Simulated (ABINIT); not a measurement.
# Excitons of CsBr (Fm-3m): kernels and approximations, part 2 of 4

Aim: the absorption spectrum of CsBr (Fm-3m) with electron-hole interaction, and what each part of the kernel does.

ABINIT 10.8.3.22 (patched build); LDA and many-body steps on it, plane waves. Known limits of the many-body steps: not at the basis limit; no spin-orbit coupling; coarse k mesh; bindings not settled in the k mesh.

So far. Step 4 (Self-energy, 2×2×2 mesh, 56 bands, screening to 98 eV): The gap on the mesh goes from 3.94 eV to 6.13 eV, a correction of +2.19 eV. Step 5 (Excitons): The lowest state lies at 4.718 eV, 1.415 eV under the direct gap.

**6. Triplet (no exchange term)**

Level of this step: Bethe-Salpeter equation on LDA with a scissors shift, plane waves, norm-conserving pseudopotentials (ABINIT).

File run.abi:

```
acell 3*1.0 Angstrom
rprim 
  -0.000000000000 3.661035059300 3.661035059300
  3.661035059300 -0.000000000000 3.661035059300
  3.661035059300 3.661035059300 -0.000000000000
ntypat 2
znucl 55 35
natom 2
typat 1 2
xred 
  0.000000000000 0.000000000000 0.000000000000
  0.500000000000 0.500000000000 0.500000000000
pp_dirpath "pseudos"
pseudos "Cs.upf, Br.upf"
ecut 18
ngkpt 2 2 2
nshiftk 1
shiftk 0 0 0
kptopt 1
chksymbreak 0
istwfk *1
occopt 1
irdwfk 1
optdriver 99
bs_calctype 1
mbpt_sciss 2.194 eV
bs_loband 6
nband 12
bs_exchange_term 0
bs_coulomb_term 11
bs_coupling 0
bs_algorithm 1
bs_freq_mesh 0 10 0.1 eV
zcut 0.15 eV
ecuteps 3.6
ecutwfn 12
inclvkb 2
irdscr 1
indata_prefix "in"
outdata_prefix "out"
tmpdata_prefix "tmp"
```

Started as:

```console
$ abinit run.abi > log
```

The program printed:

```text
.Version 10.8.3.22 of ABINIT. v10.8.2 released Aug 2026.

 Symmetries : space group Fm -3 m (#225); Bravais cF (face-center cubic)
[... echo of the input left out ...]
== DATASET  1 ==================================================================
-   mpi_nproc: 1, omp_nthreads: -1 (-1 if OMP is not activated)

--- !DatasetInfo
iteration_state: {dtset: 1, }
dimensions: {natom: 2, nkpt: 3, mband: 12, nsppol: 1, nspinor: 1, nspden: 1, mpw: 1363, }
cutoff_energies: {ecut:  12.0, pawecutdg:  -1.0, }
electrons: {nelect:   1.60000000E+01, charge:   0.00000000E+00, occopt:   1.00000000E+00, tsmear:   1.00000000E-02, }

 Exciton: Calculation of dielectric properties by solving the Bethe-Salpeter equation
 in frequency domain and reciprocal space on a transitions basis set.
 Based on a program developed by L. Reining, V. Olevano, F. Sottile,
 S. Albrecht, and G. Onida. Incorporated in ABINIT by M. Giantomassi.

.Using double precision arithmetic ; gwpc =  8

[... cell and pseudopotentials left out ...]
--------------------------------------------------------------------------------

 ==== K-mesh for the wavefunctions ====
 Number of points in the irreducible wedge :     3
[... list of points left out ...]
 Together with 48 symmetry operations and time-reversal symmetry
 yields     8 points in the full Brillouin Zone.

 ==== Q-mesh for the screening function ====
 Number of points in the irreducible wedge :     3
[... list of points left out ...]
 Together with 48 symmetry operations and time-reversal symmetry
 yields     8 points in the full Brillouin Zone.

 vcoul_init : cutoff-mode = AUXILIARY_FUNCTION
 q-points for optical limit:   1
     1)      0.000010    0.000020    0.000030
 setmesh: FFT mesh size selected  =    24x   24x   24
[...]
average of density, n =  0.024156
 r_s =    2.1460
 omega_plasma =   14.9924 [eV]

. Writing resonant excitonic Hamiltonian on file out_BSR; file size=   0.00 [Gb].
 Direct diagonalization of the resonant excitonic Hamiltonian, Matrix size= 96
. Using LAPACK sequential version.
 Excitonic eigenvalues in eV up to n=   32
   4.64536   4.65305   4.65307   5.56711   5.59420   5.59422   5.62626   5.66088
   5.66089   5.71008   5.77949   5.79498   6.98953   6.99976   7.00005   7.06873
   7.06882   7.09063   7.10058   7.11660   7.11842   7.12519   7.12530   7.13070
   7.21695   7.21732   7.32238   7.32493   7.37602   7.37694   7.44673   7.47280

 First excitonic eigenvalue=    4.65 [eV]
 Last  excitonic eigenvalue=    9.73 [eV]

 GW  direct gap       6.13  0.00 [eV]
 EXC direct gap       4.65  0.00 [eV]
 EXC binding energy   1.49  0.00 [eV]

 Excitonic eigenvalues up to the GW energy gap [eV]
  1 (  4.65  0.00)
  2 (  4.65  0.00)
  3 (  4.65  0.00)
[...]
11 (  5.78  0.00)
 12 (  5.79  0.00)

 Macroscopic dielectric function:
 omega [eV] <KS_RPA_nlf>  <GW_RPA_nlf>  <BSE>
   0.0000   2.0732   0.0000   1.7673   0.0000   2.0253   0.0000
   0.1000   2.0736   0.0012   1.7674   0.0004   2.0257   0.0010
   0.2000   2.0748   0.0024   1.7678   0.0008   2.0266   0.0020
[...]
0.8000   2.0991   0.0101   1.7757   0.0032   2.0468   0.0083
   0.9000   2.1063   0.0115   1.7780   0.0036   2.0526   0.0094

 Writing KS-RPA macroscopic dielectric function without local fields to file: out_RPA_NLF_MDF
 Writing GW-RPA macroscopic dielectric function without local fields to file: out_GW_NLF_MDF
 Writing EXC Macroscopic dielectric function to file: out_EXC_MDF

== END DATASET(S) ==============================================================
================================================================================

 -outvars: echo values of variables after computation  --------
           etotal      0.0000000000E+00
            nband          12
             nkpt           3
          spgroup         225
 [... the other variables as echoed above ...]

 Calculation completed.
```

Elapsed: 2.9 s, on 1 MPI rank of Arm Neoverse V2, shared host; peak memory 0.06 GiB.

The lowest triplet lies at 4.645 eV; without spin-orbit coupling triplets are dark, so no spectrum is read.

**7. Beyond Tamm-Dancoff**

run.abi: that of step 6 with these lines changed.

```diff
@@ -28,5 +28,5 @@
 nband 12
-bs_exchange_term 0
+bs_exchange_term 1
 bs_coulomb_term 11
-bs_coupling 0
+bs_coupling 1
 bs_algorithm 1
```

Started as:

```console
$ abinit run.abi > log
```

The program printed:

```text
.Version 10.8.3.22 of ABINIT. v10.8.2 released Aug 2026.

 Symmetries : space group Fm -3 m (#225); Bravais cF (face-center cubic)
[... echo of the input left out ...]
== DATASET  1 ==================================================================
-   mpi_nproc: 1, omp_nthreads: -1 (-1 if OMP is not activated)

--- !DatasetInfo
iteration_state: {dtset: 1, }
dimensions: {natom: 2, nkpt: 3, mband: 12, nsppol: 1, nspinor: 1, nspden: 1, mpw: 1363, }
cutoff_energies: {ecut:  12.0, pawecutdg:  -1.0, }
electrons: {nelect:   1.60000000E+01, charge:   0.00000000E+00, occopt:   1.00000000E+00, tsmear:   1.00000000E-02, }

 Exciton: Calculation of dielectric properties by solving the Bethe-Salpeter equation
 in frequency domain and reciprocal space on a transitions basis set.
 Based on a program developed by L. Reining, V. Olevano, F. Sottile,
 S. Albrecht, and G. Onida. Incorporated in ABINIT by M. Giantomassi.

.Using double precision arithmetic ; gwpc =  8

[... cell and pseudopotentials left out ...]
--------------------------------------------------------------------------------

 ==== K-mesh for the wavefunctions ====
 Number of points in the irreducible wedge :     3
[... list of points left out ...]
 Together with 48 symmetry operations and time-reversal symmetry
 yields     8 points in the full Brillouin Zone.

 ==== Q-mesh for the screening function ====
 Number of points in the irreducible wedge :     3
[... list of points left out ...]
 Together with 48 symmetry operations and time-reversal symmetry
 yields     8 points in the full Brillouin Zone.

 vcoul_init : cutoff-mode = AUXILIARY_FUNCTION
 q-points for optical limit:   1
     1)      0.000010    0.000020    0.000030
 setmesh: FFT mesh size selected  =    24x   24x   24
[...]
q = (  0.000000  0.000000  1.271429) [r.l.u.]
 q = (  0.000000  1.101090  1.101090) [r.l.u.]
 q = (  1.101090  0.000000  1.101090) [r.l.u.]
 q = (  1.101090  1.101090  0.000000) [r.l.u.]
 Number of electrons calculated from density =   15.9982; Expected =   16.0000
 average of density, n =  0.024156
 r_s =    2.1460
 omega_plasma =   14.9924 [eV]

. Writing resonant excitonic Hamiltonian on file out_BSR; file size=   0.00 [Gb].
. Writing coupling excitonic Hamiltonian on file out_BSC; file size=   0.00 [Gb].
. Direct diagonalization of the full excitonic Hamiltonian, Matrix size= 192
. Using LAPACK sequential version to solve FHv = ev with H positive definite.
 First excitonic eigenvalue:    4.72 [eV].
 Last  excitonic eigenvalue:   10.23 [eV].

 GW  direct gap       6.13  0.00 [eV]
 EXC direct gap       4.72  0.00 [eV]
 EXC binding energy   1.42  0.00 [eV]

 Excitonic eigenvalues up to the GW energy gap [eV]
 97 (  4.72  0.00)
 98 (  4.72  0.00)
 99 (  4.72  0.00)
[...]
107 (  5.78  0.00)
108 (  5.82  0.00)

 Macroscopic dielectric function:
 omega [eV] <KS_RPA_nlf>  <GW_RPA_nlf>  <BSE>
   0.0000   2.0732   0.0000   1.7673   0.0000   1.9414  -0.0000
   0.1000   2.0736   0.0012   1.7674   0.0004   1.9417   0.0008
   0.2000   2.0748   0.0024   1.7678   0.0008   1.9425   0.0017
[...]
0.8000   2.0991   0.0101   1.7757   0.0032   1.9595   0.0070
   0.9000   2.1063   0.0115   1.7780   0.0036   1.9645   0.0079

 Writing KS-RPA macroscopic dielectric function without local fields to file: out_RPA_NLF_MDF
 Writing GW-RPA macroscopic dielectric function without local fields to file: out_GW_NLF_MDF
 Writing EXC Macroscopic dielectric function to file: out_EXC_MDF

== END DATASET(S) ==============================================================
================================================================================

 -outvars: echo values of variables after computation  --------
           etotal      0.0000000000E+00
            nband          12
             nkpt           3
          spgroup         225
 [... the other variables as echoed above ...]

 Calculation completed.
```

The job ended after 3.6 s (1 MPI rank; peak memory 0.07 GiB).

Numbers from this step:

```
direct gap of the transition levels              : 6.133 eV
transitions in the window                        : 96
lowest state                                     : 4.72 eV
binding of the lowest state below the direct gap : 1.413 eV
Coulomb term of one mesh cell                    : 1.647 eV
```

The binding is 0.86 times the screened Coulomb term of one mesh cell (1.65 eV), so it is not shown settled.

The lowest state lies at 4.720 eV, 1.413 eV under the direct gap.

**8. RPA with local fields (no direct term)**

run.abi: that of step 7 with these lines changed.

```diff
@@ -27,8 +27,8 @@
 bs_loband 6
-nband 12
+nband 14
 bs_exchange_term 1
-bs_coulomb_term 11
-bs_coupling 1
-bs_algorithm 1
-bs_freq_mesh 0 10 0.1 eV
+bs_coulomb_term 0
+bs_coupling 0
+bs_algorithm 2
+bs_freq_mesh 0 12 0.1 eV
 zcut 0.15 eV
@@ -38,2 +38,4 @@
 irdscr 1
+bs_haydock_niter 300
+bs_haydock_tol -0.02 0
 indata_prefix "in"
```

Started as:

```console
$ abinit run.abi > log
```

The program printed:

```text
.Version 10.8.3.22 of ABINIT. v10.8.2 released Aug 2026.

 Symmetries : space group Fm -3 m (#225); Bravais cF (face-center cubic)
[... echo of the input left out ...]
== DATASET  1 ==================================================================
-   mpi_nproc: 1, omp_nthreads: -1 (-1 if OMP is not activated)

--- !DatasetInfo
iteration_state: {dtset: 1, }
dimensions: {natom: 2, nkpt: 3, mband: 14, nsppol: 1, nspinor: 1, nspden: 1, mpw: 1363, }
cutoff_energies: {ecut:  12.0, pawecutdg:  -1.0, }
[...]
0.1000   2.4840   0.0014   2.0935   0.0005   2.0160   0.0004
   0.2000   2.4854   0.0027   2.0939   0.0010   2.0164   0.0008
[...]
0.8000   2.5133   0.0115   2.1036   0.0039   2.0245   0.0033
   0.9000   2.5215   0.0132   2.1064   0.0044   2.0268   0.0037

== END DATASET(S) ==============================================================
================================================================================

 -outvars: echo values of variables after computation  --------
           etotal      0.0000000000E+00
            nband          14
             nkpt           3
          spgroup         225
 [... the other variables as echoed above ...]

 Calculation completed.
```

It took 2.6 s on 1 MPI rank; peak memory 0.07 GiB.

Numbers from this step:

- direct gap of the transition levels: 6.133 eV
- transitions in the window: 144

The ε₂ has structure finer than the step of the table below, so its rows give means over 0.25 eV, whole bins alone (the curve runs from 0 to 11.9 eV). Peaks (eV: height): BSE 6.200: 3.62, 7.100: 1.66, 8.700: 4.40, 9.300: 4.50, 10.400: 2.68, 10.900: 5.09; no electron-hole interaction 6.100: 3.99, 7.100: 2.46, 8.600: 6.58, 9.100: 4.93, 10.300: 4.18, 10.800: 4.28; Kohn-Sham, no shift 3.900: 3.92, 4.900: 2.50, 6.400: 6.56, 6.900: 4.91, 8.100: 4.23, 8.600: 4.29, 9.900: 4.24.

Mean over the three Cartesian directions of q; broadening 0.15 eV; transition window only. Limits: finite bands, cutoff and mesh; no spin-orbit coupling; coarse k mesh. Table of ε₂ by photon energy; means over each step:

```
photon energy (eV)      BSE  no electron-hole interaction  Kohn-Sham, no shift
              0.25    0.001                        0.0012              0.00342
              0.50  0.00200                        0.0024              0.00698
              0.75  0.00306                       0.00365               0.0107
              1.00  0.00413                       0.00497               0.0149
              1.25  0.00527                       0.00631               0.0196
              1.50  0.00650                       0.00780               0.0253
              1.75  0.00780                       0.00937               0.0321
              2.00  0.00921                        0.0111               0.0409
              2.25   0.0108                        0.0130               0.0528
              2.50   0.0126                        0.0152               0.0698
              2.75   0.0147                        0.0177               0.0963
              3.00   0.0170                        0.0206                0.143
              3.25   0.0198                        0.0241                0.243
              3.50   0.0233                        0.0283                0.541
              3.75   0.0275                        0.0335                 1.92
              4.00   0.0328                        0.0402                 3.12
              4.25   0.0400                        0.0490                 1.12
              4.50   0.0499                        0.0614                0.793
              4.75   0.0645                        0.0796                 1.82
              5.00   0.0880                         0.109                 1.61
              5.25    0.130                         0.163                0.599
              5.50    0.225                         0.286                0.462
              5.75    0.515                         0.687                0.615
              6.00     1.88                          2.48                 1.37
              6.25     2.68                          2.70                 4.23
              6.50    0.884                         0.928                 4.96
              6.75    0.544                         0.893                 3.61
              7.00     1.11                          2.05                 4.65
              7.25     1.13                          1.29                 2.84
              7.50    0.433                         0.535                 1.25
              7.75    0.317                         0.474                 1.30
              8.00    0.390                         0.705                 3.18
              8.25    0.730                          1.76                 2.76
              8.50     2.26                          4.95                 3.24
              8.75     3.57                          4.36                 2.48
              9.00     2.75                          3.93                0.911
              9.25     4.27                          4.49                0.844
              9.50     3.01                          2.32                 1.27
              9.75     1.17                          1.13                 3.12
             10.00    0.850                          1.58                 2.61
             10.25     1.69                          3.46                0.740
             10.50     2.16                          2.54                0.318
             10.75     2.82                          3.48                0.183
             11.00     4.11                          1.94                0.124
             11.25     1.48                         0.813               0.0912
             11.50    0.901                         0.919               0.0711
             11.75    0.791                          1.47               0.0574
```

(Continued in part 3 of 4.)

[Paths, hosts, dates, memory and timing lines, banners, echoed tables and standing remarks are left out of the program output.]

[Logs are printed without paths, hosts, clocks, repeated set-up lines and the standing remarks that a program may print on its own settings, such as how far it seeks lower states.]

[Runs of the session that timed out or met a known fault of the program may be left out.]

[Hosts, paths, dates, database ids (printed as entryN), source tags and the programs' standing remarks are cut or masked in the printed files.]

[G0W0 gaps are taken among the corrected bands and points alone; a level outside them can change the order at an edge.]

[Where the unnamed code stands beside ABINIT at settings called matched, ABINIT's density can come from a denser mesh and the files from another edition; pairs whose starting gaps differed by over 0.03 eV were left out, so agreement reads better than it is.]
